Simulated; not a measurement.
**InSe (P-6m2): the dielectric response by several routes**

How strongly does InSe (P-6m2) screen? Routes: perturbation theory, a sum over states and the RPA step of G0W0.

Method: linear response on LDA, plane waves, PAW.

In doubt: the program warns that the response may not be converged on this k-mesh (step 2), which bears on dielectric and field responses.

## Step 1: Starting point

The structure is hexagonal, space group P-6m2 (No. 187). The conventional cell has a = 4.047 Å, b = 4.047 Å, c = 18.052 Å, α = 90.00°, β = 90.00°, γ = 120.00°. In has 3 Se at 2.65 Å and 1 In at 2.79 Å nearest. Nearest to In lie 3 Se at 2.65 Å and 1 In at 2.79 Å. Se has 3 In at 2.65 Å nearest. Se has 3 In at 2.65 Å nearest. Farther neighbours and most contacts between anions are not listed.

The cell and positions are those that the Materials Project relaxed with its own functionals (PBE, PBE+U or r2SCAN), kept fixed.

## Step 2: Response to a homogeneous field

The response to a uniform field gives ε∞, a yardstick for the screening that GW builds on its mesh.

This step: dielectric response by perturbation theory, LDA, plane waves, PAW; PAW set soft_1.

input.yaml

```yaml
crystal:
  lattice:
    - [4.0473293151, 0.0, 0.0]
    - [-2.0236646576, 3.5050900044, 0.0]
    - [0.0, 0.0, 18.05206491]
  atoms:
    - { symbol: In, position: [0.0, 0.0, 0.57739368] }
    - { symbol: In, position: [0.0, 0.0, 0.42260632] }
    - { symbol: In, position: [0.33333333, 0.66666667, 0.92260951] }
    - { symbol: In, position: [0.33333333, 0.66666667, 0.07739049] }
    - { symbol: Se, position: [0.66666667, 0.33333333, 0.85300007] }
    - { symbol: Se, position: [0.66666667, 0.33333333, 0.14699993] }
    - { symbol: Se, position: [0.33333333, 0.66666667, 0.64701572] }
    - { symbol: Se, position: [0.33333333, 0.66666667, 0.35298428] }
kpoints:
  mp_grid: { grid: [6, 6, 2] }
hamiltonian:
  xc: lda
  pseudopotentials: { kind: paw, paw: { folder: soft_1 }, xc_functional: pbe }
scf:
  occupations: { method: fixed }
dielectric: {}
```

On the command line:

```
> dft run input.yaml --threads 3 --pin off --max-ram 92160MiB --backend cuda --events-out ev --progress --plain --runs-dir out --devices 1 --max-vram 13GiB
```

Numbers of over 12 decimals in the logs are rounded to 6 here.

What it wrote:

```text
GPUs: using 1 of 1 available (devices: 1).
Engine: dft, x86_64-unknown-linux-gnu
Pseudopotentials: kind: paw
Pseudopotential: In, paw, valence charge 13, recommended cutoff 420 eV (normal), soft_1/In.paw
Pseudopotential: Se, paw, valence charge 16, recommended cutoff 420 eV (normal), soft_1/Se.paw
Functional definition: SPW92
  exchange = slater_x
  correlation = pw_c
device memory: the entry about to start is reckoned to put 4.6 GiB on a device that reports 26.2 GiB free (of which the cap on the GPU budget leaves the run 13.0 GiB)
GPU FFT provider: cuFFT
GPU libraries: cuBLAS 13.8.2, cuFFT 12.4.0, cuSOLVER 12.3.4
Crystal: 8 atoms, lattice volume = 256.091 Å³
Basis set: ecut = 420 eV, 4981 PW (Γ), exchange–correlation on 60×60×250 points (8 copies of the dense FFT grid, shifted against one another)
Bands: 70, of which v1, the nominal top of the filled ones, is band 58 counted from 1 (57 counted from 0)
Symmetry: 12 space group operations
k-points: 26 of 72 (irreducible under 2 space group operations, time reversal used)
Non-local potential: In, projectors of the file, l = 0: 2, l = 1: 2, l = 2: 2, l = 3: 1
Non-local potential: Se, projectors of the file, l = 0: 2, l = 1: 2, l = 2: 3, l = 3: 1
PAW form: soft (Blöchl's): semilocal exchange-correlation on the pseudo side does not see the compensation charge
PAW frozen core: In, regenerated for the run's functional, and the local potential with it (the file was generated under x = pbe(κ = 0.804, μ = 0.219515), c = pbe(β = 0.066725))
PAW frozen core: Se, regenerated for the run's functional, and the local potential with it (the file was generated under x = pbe(κ = 0.804, μ = 0.219515), c = pbe(β = 0.066725))
PAW one-centre angular grid: In, 590 points (default); XC on 64 Gauss nodes
PAW one-centre angular grid: Se, 590 points (default); XC on 64 Gauss nodes
Initial density: superposition of atomic densities (chi_scale 0.1, normalization cell, long waves kept (reshape's long-wave potential 0.79 eV rms))
Initial wavefunctions: pseudopotential atomic-orbital guess
GPU buffer pool allocated for 112500 grid points (all kernels)
GPU transforms: local potential and band sums: pruned to the plane-wave sphere, on 27×27×125
Functional: x = slater, c = lda
SCF iter   1: F=—  HF=-43370.925545 eV  |F-HF|=—  |Δ(HF+E_count)|=         —  Δρ=4.58e-2  dr2=3.01e1  ethr=3.10e-3  ⟨swp⟩=4.9  Hψ=6185  notcnv=0  defer=238
preconditioner: auto → Resta (q_TF=auto, 2.391 Å⁻¹)  ε∞=3.0  [insulator: Δε(μ)=0.476 eV  Ē_g=14.413 eV  n_scr=66 (ndim 8)  ℏωp=20.2 eV  f_vac=0.113  ε∞_Penn≈3.0]
SCF iter   2: F=—  HF=-43365.978813 eV  |F-HF|=—  |Δ(HF+E_count)|=    4.95e0  Δρ=1.89e-2  dr2=1.32e0  ethr=3.10e-3  ⟨swp⟩=4.3  Hψ=3521  notcnv=0  defer=237
SCF iter   3: F=—  HF=-43365.591977 eV  |F-HF|=—  |Δ(HF+E_count)|=   3.87e-1  Δρ=1.03e-2  dr2=2.26e-1  ethr=1.14e-3  ⟨swp⟩=3.1  Hψ=3608  notcnv=0  defer=245
SCF iter   4: F=—  HF=-43365.502376 eV  |F-HF|=—  |Δ(HF+E_count)|=   8.96e-2  Δρ=1.26e-3  dr2=1.17e-2  ethr=1.95e-4  ⟨swp⟩=2.0  Hψ=2215  notcnv=0  defer=245
SCF iter   5: F=—  HF=-43365.497042 eV  |F-HF|=—  |Δ(HF+E_count)|=   5.33e-3  Δρ=7.30e-4  dr2=1.87e-3  ethr=1.01e-5  ⟨swp⟩=2.8  Hψ=3218  notcnv=0  defer=260
SCF iter   6: F=—  HF=-43365.497481 eV  |F-HF|=—  |Δ(HF+E_count)|=   4.39e-4  Δρ=1.98e-4  dr2=4.30e-4  ethr=1.61e-6  ⟨swp⟩=2.0  Hψ=1983  notcnv=0  defer=260
SCF iter   7: F=—  HF=-43365.496856 eV  |F-HF|=—  |Δ(HF+E_count)|=   6.25e-4  Δρ=6.40e-5  dr2=4.92e-5  ethr=3.70e-7  ⟨swp⟩=2.0  Hψ=1890  notcnv=0  defer=195
SCF iter   8: F=—  HF=-43365.496837 eV  |F-HF|=—  |Δ(HF+E_count)|=   1.89e-5  Δρ=1.56e-5  dr2=1.13e-6  ethr=4.24e-8  ⟨swp⟩=2.0  Hψ=2198  notcnv=0  defer=192
SCF iter   9: F=—  HF=-43365.497218 eV  |F-HF|=—  |Δ(HF+E_count)|=   3.81e-4  Δρ=6.16e-6  dr2=4.22e-7  ethr=9.75e-10  ⟨swp⟩=2.0  Hψ=3328  notcnv=0  defer=192
SCF iter  10: F=—  HF=-43365.497218 eV  |F-HF|=—  |Δ(HF+E_count)|=   4.20e-8  Δρ=2.47e-6  dr2=4.07e-8  ethr=3.64e-10  ⟨swp⟩=2.3  Hψ=3024  notcnv=0  defer=192
SCF iter  11: F=—  HF=-43365.497218 eV  |F-HF|=—  |Δ(HF+E_count)|=   2.56e-9  Δρ=7.75e-7  dr2=2.98e-9  ethr=3.51e-11  ⟨swp⟩=2.0  Hψ=2504  notcnv=0  defer=192
SCF iter  12: F=—  HF=-43365.497218 eV  |F-HF|=—  |Δ(HF+E_count)|=  8.00e-11  Δρ=1.71e-7  dr2=1.56e-10  ethr=2.57e-12  ⟨swp⟩=2.0  Hψ=1990  notcnv=0  defer=192
SCF iter  13: F=-43365.497218 eV  HF=-43365.497218 eV  |F-HF|=1.46e-11  |Δ(HF+E_count)|=  9.46e-11  Δρ=4.56e-8  dr2=8.81e-12  ethr=1.00e-12  ⟨swp⟩=11.4  Hψ=7486  notcnv=0
SCF 1 converged in 13 iterations: F = -43365.497218 eV  dr2 = 8.81e-12
  greatest PAW one-centre occupation: 1.000 electrons in one spin orbital (limit 2), on the Se atom at site 6 (counted from 0), in its partial waves of l = 2
the response reads at least the filled bands of the reference SCF and the lowest empty band at each k-point, and that SCF's band table does not vouch for those bands. The notice of the band table in this run's record says why
device memory: the entry about to start is reckoned to put 0.1 GiB (of the 0.2 GiB reckoned in all, the device holds 0.2 GiB already) on a device that reports 26.1 GiB free (of which the cap on the GPU budget leaves the run 12.9 GiB)
device memory: the entry about to start is reckoned to put 3.1 GiB (of the 3.2 GiB reckoned in all, the device holds 0.2 GiB already) on a device that reports 26.0 GiB free (of which the cap on the GPU budget leaves the run 12.8 GiB)
DFPT response loops at Γ: preconditioner auto → none (the input reference at scf.mixing.eps_inf says where Resta's filter doesn't serve); β = 0.50; Broyden in place of MSR1
── the response to a field inside a basis, on 14×14×4 k-points: an SCF that follows is theirs, and a resumed run solves both again ──
device memory: the entry about to start is reckoned to put 1.4 GiB on a device that reports 25.1 GiB free (of which the cap on the GPU budget leaves the run 12.8 GiB)
GPU FFT provider: cuFFT
GPU libraries: cuBLAS 13.8.2, cuFFT 12.4.0, cuSOLVER 12.3.4
Bands: 59, of which v1, the nominal top of the filled ones, is band 58 counted from 1 (57 counted from 0)
k-points: 112 of 784 (irreducible under 4 space group operations, time reversal used)
Initial density: handed on by an earlier stage of this run
Initial wavefunctions: pseudopotential atomic-orbital guess (no wavefunctions were taken with the density)
GPU buffer pool allocated for 112500 grid points (all kernels)
GPU transforms: band sums: pruned to the plane-wave sphere, on 27×27×125
Eigensolver: Dense (112 Hₖ)
SCF iter   1: F=—  HF=-43365.196717 eV  |F-HF|=—  |Δ(HF+E_count)|=         —  Δρ=4.30e-4  dr2=3.18e-4  ethr=1.00e-1
preconditioner: auto → Resta (q_TF=auto, 2.391 Å⁻¹)  ε∞=3.9  [insulator: Δε(μ)=0.737 eV  Ē_g=11.811 eV  n_scr=66 (ndim 8)  ℏωp=20.2 eV  f_vac=0.154  ε∞_Penn≈3.9]
SCF iter   2: F=—  HF=-43365.196637 eV  |F-HF|=—  |Δ(HF+E_count)|=   7.96e-5  Δρ=2.01e-4  dr2=7.21e-5  ethr=2.74e-7
SCF iter   3: F=—  HF=-43365.196633 eV  |F-HF|=—  |Δ(HF+E_count)|=   4.05e-6  Δρ=5.61e-5  dr2=9.78e-6  ethr=6.22e-8
SCF iter   4: F=—  HF=-43365.196633 eV  |F-HF|=—  |Δ(HF+E_count)|=   2.89e-7  Δρ=1.35e-5  dr2=1.18e-6  ethr=8.43e-9
SCF iter   5: F=—  HF=-43365.196633 eV  |F-HF|=—  |Δ(HF+E_count)|=   8.80e-8  Δρ=5.51e-6  dr2=1.10e-7  ethr=1.02e-9
SCF iter   6: F=-43365.196633 eV  HF=-43365.196633 eV  |F-HF|=1.57e-9  |Δ(HF+E_count)|=   4.76e-8  Δρ=1.27e-6  dr2=6.73e-9  ethr=9.52e-11
SCF 1 converged in 6 iterations: F = -43365.196633 eV  dr2 = 6.73e-9
  greatest PAW one-centre occupation: 1.000 electrons in one spin orbital (limit 2), on the Se atom at site 5 (counted from 0), in its partial waves of l = 2
device memory: the entry about to start is reckoned to put 0.1 GiB (of the 1.0 GiB reckoned in all, the device holds 0.9 GiB already) on a device that reports 24.2 GiB free (of which the cap on the GPU budget leaves the run 12.0 GiB)
device memory: the entry about to start is reckoned to put 7.7 GiB (of the 7.7 GiB reckoned in all, the device holds 0.1 GiB already) on a device that reports 25.8 GiB free (of which the cap on the GPU budget leaves the run 12.6 GiB)
DFPT response loops at Γ: mixed as the last ones told, above
WARN: field response: inside a basis, on 14×14×4 points, no mesh in reach settles it: take ε∞, Z* and everything formed from them with what they may err, as stated (eps_inf_uncertainty, zstar_uncertainty_e), and compare with field_mesh: kpoints on a denser kpoints.mp_grid
SCF converged after 13 iterations
Free energy (F): -43365.497218 eV
Harris-Foulkes:  -43365.497218 eV  (|F-HF|=1.46e-11)
Internal energy: -43365.497218 eV  (E = F + TS)
E sigma→0 (E₀):  -43365.497218 eV
Fermi energy:    5.491009 eV
--- Per-component energies (eV) ---
  E_band       = -2005.751805
  E_kinetic    = 1319.043267
  E_local      = -17664.267963  (includes V_loc(G=0)·N_el)
  E_nonlocal   = -79.950626
  E_hartree    = 8516.494590
  E_xc         = -904.123736
  E_vxc        = -720.560989  (∫ρ·V_xc dr)
  E_paw        = -24461.021888  (= ΣΔE_a)
  E_vpaw       = -1893.003390  (= ΣTr[D̂ρ^β])
  E_aug_tail   = -0.001154  (compensation charges beyond the density's cutoff)
  E_ewald      = -10101.677288
  E_core_change = 10.007578  (= ΣΔE_core)
  E_smearing   = -0.000000  (= −TS)
  E_closure    = 0.000000  (closes the sum)
  Σ components = -43365.497218   (vs F -43365.497218, Δ=0.00e0)
--- Band table (eV; the first three rows and the last of 26) ---
  k-point 0: bands = [... 54 lower, 4.5056, 4.5555, 4.5555, 5.4910, 5.9908, 6.8453, 7.5478, 7.5955, ... 8 higher]
  k-point 1: bands = [... 54 lower, 4.5380, 4.5380, 4.8784, 4.8902, 6.5195, 6.5349, 7.5755, 7.5819, ... 8 higher]
  k-point 2: bands = [... 54 lower, 4.2199, 4.2918, 4.7796, 5.3647, 7.1797, 7.5679, 8.2338, 8.3645, ... 8 higher]
  k-point 25: bands = [... 54 lower, 3.6071, 3.6272, 4.2828, 4.2957, 7.6080, 7.7162, 7.8104, 7.9303, ... 8 higher]
--- Dielectric response (ions clamped): 3 representative field directions + reference, inside a basis on a mesh of 784 k-points (Σ response iterations 21) ---
  ε∞ (high-frequency dielectric tensor):
        7.822932    -0.000000     0.000000
       -0.000000     7.822932     0.000000
        0.000000     0.000000     6.109554
  Born effective charges Z* (e; rows j = field, columns β = displacement):
    site 0:
         2.41277   -0.00000    0.00000
        -0.00000    2.41277   -0.00000
         0.00000   -0.00000    0.80922
    site 1:
         2.41277   -0.00000   -0.00000
        -0.00000    2.41277    0.00000
        -0.00000    0.00000    0.80922
    site 2:
         2.40356   -0.00000   -0.00000
        -0.00000    2.40356    0.00000
        -0.00000    0.00000    0.82696
    site 3:
         2.40356   -0.00000    0.00000
        -0.00000    2.40356   -0.00000
         0.00000   -0.00000    0.82696
    site 4:
        -2.40922    0.00000   -0.00000
         0.00000   -2.40922    0.00000
        -0.00000    0.00000   -0.82466
    site 5:
        -2.40922    0.00000    0.00000
         0.00000   -2.40922   -0.00000
         0.00000   -0.00000   -0.82466
    site 6:
        -2.40710    0.00000    0.00000
         0.00000   -2.40710   -0.00000
         0.00000   -0.00000   -0.81153
    site 7:
        -2.40710    0.00000   -0.00000
         0.00000   -2.40710    0.00000
        -0.00000    0.00000   -0.81153
  Z* charge neutrality: 2.683e-2 e pre-enforcement
  solved inside a basis spanned on kpoints, on 14×14×4 k-points, which do not settle them: ε∞ is read to err by 9.0e1, Z* by 3.2e1 e (field_mesh: kpoints solves on kpoints); Z* is corrected for what the basis lacks
```

Elapsed: 1.9 min, on 1 × NVIDIA H100 80GB HBM3 (shared by 6 runs) with 3 threads of AMD EPYC 7R13 (Zen 3), shared host; peak memory 7.4 GiB.

In the SCF lines HF is the Harris–Foulkes energy and dr2 the Hartree energy of the density residual, in eV; the loop may stop once dr2 is under the threshold and the program's other checks hold. Hψ counts applications of the Hamiltonian.

This step gave:

- stated error of ε∞: 90

One over ε∞ averages 0.14, under the quarter of exact exchange in PBE0, which by this rule of thumb may open the gap too far.

High-frequency dielectric tensor:

```
7.82 0.00 0.00
0.00 7.82 0.00
0.00 0.00 6.11
```

Born effective charge (e), principal values of the symmetric part by kind of site:

```
atom  atoms with these values    low  middle   high   mean
 In1                        4   0.81    2.41   2.41   1.88
 Se5                        4  -2.41   -2.41  -0.82  -1.88
```

In full for Se5:

```
-2.41  0.00  0.00
 0.00 -2.41  0.00
 0.00  0.00 -0.82
```

## Step 3: Independent-particle spectrum

The independent-particle spectrum shows where the oscillator strength lies, before excitons and local fields.

This step: independent-particle optics on LDA, plane waves, PAW; PAW set soft_1.

input.yaml: that of step 2 with these lines changed.

```diff
@@ -21,2 +21,4 @@
   occupations: { method: fixed }
-dielectric: {}
+  n_extra_bands: 175
+output:
+  optics: { e_range: [0, 25], de: 0.1, sigma: 0.2 }
```

What it wrote:

```text
[...]
GPUs: using 1 of 1 available (devices: 1).
[...]
GPU FFT provider: cuFFT
GPU libraries: cuBLAS 13.8.2, cuFFT 12.4.0, cuSOLVER 12.3.4
Crystal: 8 atoms, lattice volume = 256.091 Å³
Basis set: ecut = 420 eV, 4981 PW (Γ)
Bands: 233, of which v1, the nominal top of the filled ones, is band 58 counted from 1 (57 counted from 0)
Symmetry: 12 space group operations
[...]
k-points: 14 of 72 (time reversal used)
[...]
GPU buffer pool allocated for 112500 grid points (all kernels)
[...]
SCF iter   1: F=—  HF=-43370.925338 eV  |F-HF|=—  |Δ(HF+E_count)|=         —  Δρ=4.58e-2  dr2=3.00e1  ethr=3.10e-3  ⟨swp⟩=4.2  Hψ=10986  notcnv=0  defer=2376
[...]
SCF iter  14: F=-43365.497214 eV  HF=-43365.497214 eV  |F-HF|=1.46e-11  |Δ(HF+E_count)|=  2.91e-11  Δρ=2.12e-8  dr2=1.73e-12  ethr=1.00e-12  ⟨swp⟩=11.6  Hψ=25420  notcnv=0
SCF 1 converged in 14 iterations: F = -43365.497214 eV  dr2 = 1.73e-12
[...]
Optics k sum: 0 of 14 k-points
Optics k sum: 1 of 14 k-points
[...]
Optics k sum: 14 of 14 k-points
[...]
SCF converged after 14 iterations
Free energy (F): -43365.497214 eV
[...]
Internal energy: -43365.497214 eV  (E = F + TS)
E sigma→0 (E₀):  -43365.497214 eV
Fermi energy:    5.491009 eV
[...]
--- Band table (eV; the first three rows and the last of 14) ---
  k-point 0: bands = [... 54 lower, 4.5056, 4.5555, 4.5555, 5.4910, 5.9908, 6.8453, 7.5478, 7.5955, ... 171 higher]
  k-point 1: bands = [... 54 lower, 4.5380, 4.5380, 4.8784, 4.8902, 6.5195, 6.5349, 7.5755, 7.5819, ... 171 higher]
  k-point 2: bands = [... 54 lower, 4.2199, 4.2918, 4.7796, 5.3647, 7.1797, 7.5679, 8.2338, 8.3645, ... 171 higher]
  k-point 13: bands = [... 54 lower, 3.6230, 3.7279, 3.9135, 4.0155, 7.5158, 7.5867, 7.9956, 8.0794, ... 171 higher]
```

The job ended after 95 s (1 × NVIDIA H100 80GB HBM3 (shared by 6 runs) with 3 threads; peak memory 2.6 GiB).

This step gave:

```
ε∞ without local fields (xx, yy, zz)                                   : 8.595, 8.595, 9.966
electrons in the f-sum (xx, yy, zz)                                    : 73.73, 73.73, 73.52
bands in the explicit sum (the static value is completed to all bands) : 233
```

The sum gives ε∞ = 8.60 and 9.97 without local fields.

The ε₂ has structure finer than the step of the table below, so its rows give means over 0.5 eV, whole bins alone (the curve runs from 0 to 25 eV). Peaks (eV: height): xx=yy 4.10: 17.5; zz 3.00: 13.9, 5.20: 9.18, 6.40: 8.20.

Independent particles, no local fields, Gaussian width 0.2 eV. ε₂ against photon energy; means over each step:

```csv
photon energy (eV),xx=yy,zz
0.5,0.0131,0.925
1.0,0.108,2.17
1.5,0.671,2.38
2.0,1.73,3.04
2.5,3.30,7.07
3.0,6.30,12.9
3.5,14.1,10.1
4.0,17.0,7.38
4.5,11.1,4.54
5.0,7.42,7.85
5.5,7.09,6.48
6.0,8.25,5.70
6.5,6.28,6.97
7.0,3.96,3.47
7.5,2.73,2.51
8.0,2.32,2.66
8.5,1.96,3.19
9.0,1.83,2.33
9.5,1.67,1.66
10.0,1.30,1.51
10.5,1.06,1.09
11.0,0.748,0.941
11.5,0.659,1.03
12.0,0.519,0.966
12.5,0.464,0.820
13.0,0.440,0.653
13.5,0.416,0.551
14.0,0.457,0.540
14.5,0.464,0.567
15.0,0.346,0.537
15.5,0.332,0.482
16.0,0.401,0.532
16.5,0.409,0.608
17.0,0.286,0.427
17.5,0.255,0.436
18.0,0.365,0.540
18.5,0.464,0.569
19.0,0.428,0.331
19.5,0.256,0.190
20.0,0.292,0.209
20.5,0.276,0.255
21.0,0.310,0.274
21.5,0.248,0.282
22.0,0.194,0.228
22.5,0.192,0.213
23.0,0.188,0.220
23.5,0.203,0.209
24.0,0.206,0.204
24.5,0.189,0.180
```

The loss function has structure finer than the step of the table below, so its rows give means over 0.5 eV, whole bins alone (the curve runs from 0 to 25 eV). Peaks (eV: height): xx=yy 13.50: 2.32, 14.90: 2.13, 19.00: 1.24; zz 13.50: 1.81, 17.00: 1.54, 18.90: 2.10.

Independent particles, no local fields, Gaussian width 0.2 eV. Loss function against photon energy; means over each step:

```
photon energy (eV)    xx=yy       zz
               0.5   1.7e-4  0.00803
               1.0  0.00123   0.0212
               1.5  0.00610   0.0230
               2.0   0.0134   0.0231
               2.5   0.0194   0.0296
               3.0   0.0259   0.0579
               3.5   0.0367   0.0942
               4.0   0.0545    0.142
               4.5   0.0891    0.167
               5.0    0.133    0.106
               5.5    0.141    0.160
               6.0    0.118    0.171
               6.5    0.119    0.126
               7.0    0.148    0.205
               7.5    0.203    0.328
               8.0    0.259    0.370
               8.5    0.323    0.293
               9.0    0.375    0.319
               9.5    0.392    0.439
              10.0    0.438    0.499
              10.5    0.502    0.664
              11.0    0.667    0.933
              11.5    0.917    0.946
              12.0     1.32    0.989
              12.5     1.91     1.17
              13.0     2.25     1.51
              13.5     2.26     1.77
              14.0     1.82     1.61
              14.5     1.85     1.41
              15.0     1.94     1.46
              15.5     1.30     1.27
              16.0     1.12     1.07
              16.5     1.29     1.16
              17.0     1.13     1.39
              17.5    0.640    0.872
              18.0    0.677     1.05
              18.5    0.755     1.14
              19.0     1.14     1.76
              19.5    0.760    0.838
              20.0    0.677    0.551
              20.5    0.599    0.568
              21.0    0.667    0.572
              21.5    0.610    0.614
              22.0    0.447    0.516
              22.5    0.380    0.432
              23.0    0.346    0.412
              23.5    0.343    0.393
              24.0    0.348    0.359
              24.5    0.314    0.318
```

Independent particles, no local fields, Gaussian width 0.2 eV. ε₁ against photon energy:

| photon energy (eV) | xx=yy | zz |
| --- | --- | --- |
| 0 | 8.56 | 9.93 |
| 1 | 9.23 | 9.80 |
| 2 | 11.1 | 10.9 |
| 3 | 14.0 | 7.20 |
| 4 | 4.39 | -0.308 |
| 5 | -0.616 | 3.63 |
| 6 | -0.651 | 1.81 |
| 7 | -3.38 | -2.11 |
| 8 | -1.88 | -0.235 |
| 9 | -1.24 | -1.39 |
| 10 | -1.14 | -0.877 |
| 11 | -0.761 | -0.358 |
| 12 | -0.363 | -0.226 |
| 13 | -0.0221 | -0.0899 |
| 14 | 0.223 | 0.210 |
| 15 | 0.229 | 0.267 |
| 16 | 0.454 | 0.472 |
| 17 | 0.404 | 0.313 |
| 18 | 0.630 | 0.447 |
| 19 | 0.403 | 0.239 |
| 20 | 0.584 | 0.585 |
| 21 | 0.607 | 0.638 |
| 22 | 0.630 | 0.626 |
| 23 | 0.713 | 0.701 |
| 24 | 0.741 | 0.731 |
| 25 | 0.776 | 0.779 |

(Part 1 of 2 ends here.)

[Paths, hosts, dates, memory and timing lines, banners, echoed tables and standing remarks are left out of the program output.]

[Logs are printed without paths, hosts, clocks, repeated set-up lines and the standing remarks that a program may print on its own settings, such as how far it seeks lower states.]

[Runs of the session that timed out or met a known fault of the program may be left out.]

[Cells called generated may have been cut or substituted from an entry of the Crystallography Open Database or the Materials Project.]

[Hosts, paths, dates, database ids (printed as entryN), source tags and the programs' standing remarks are cut or masked in the printed files.]
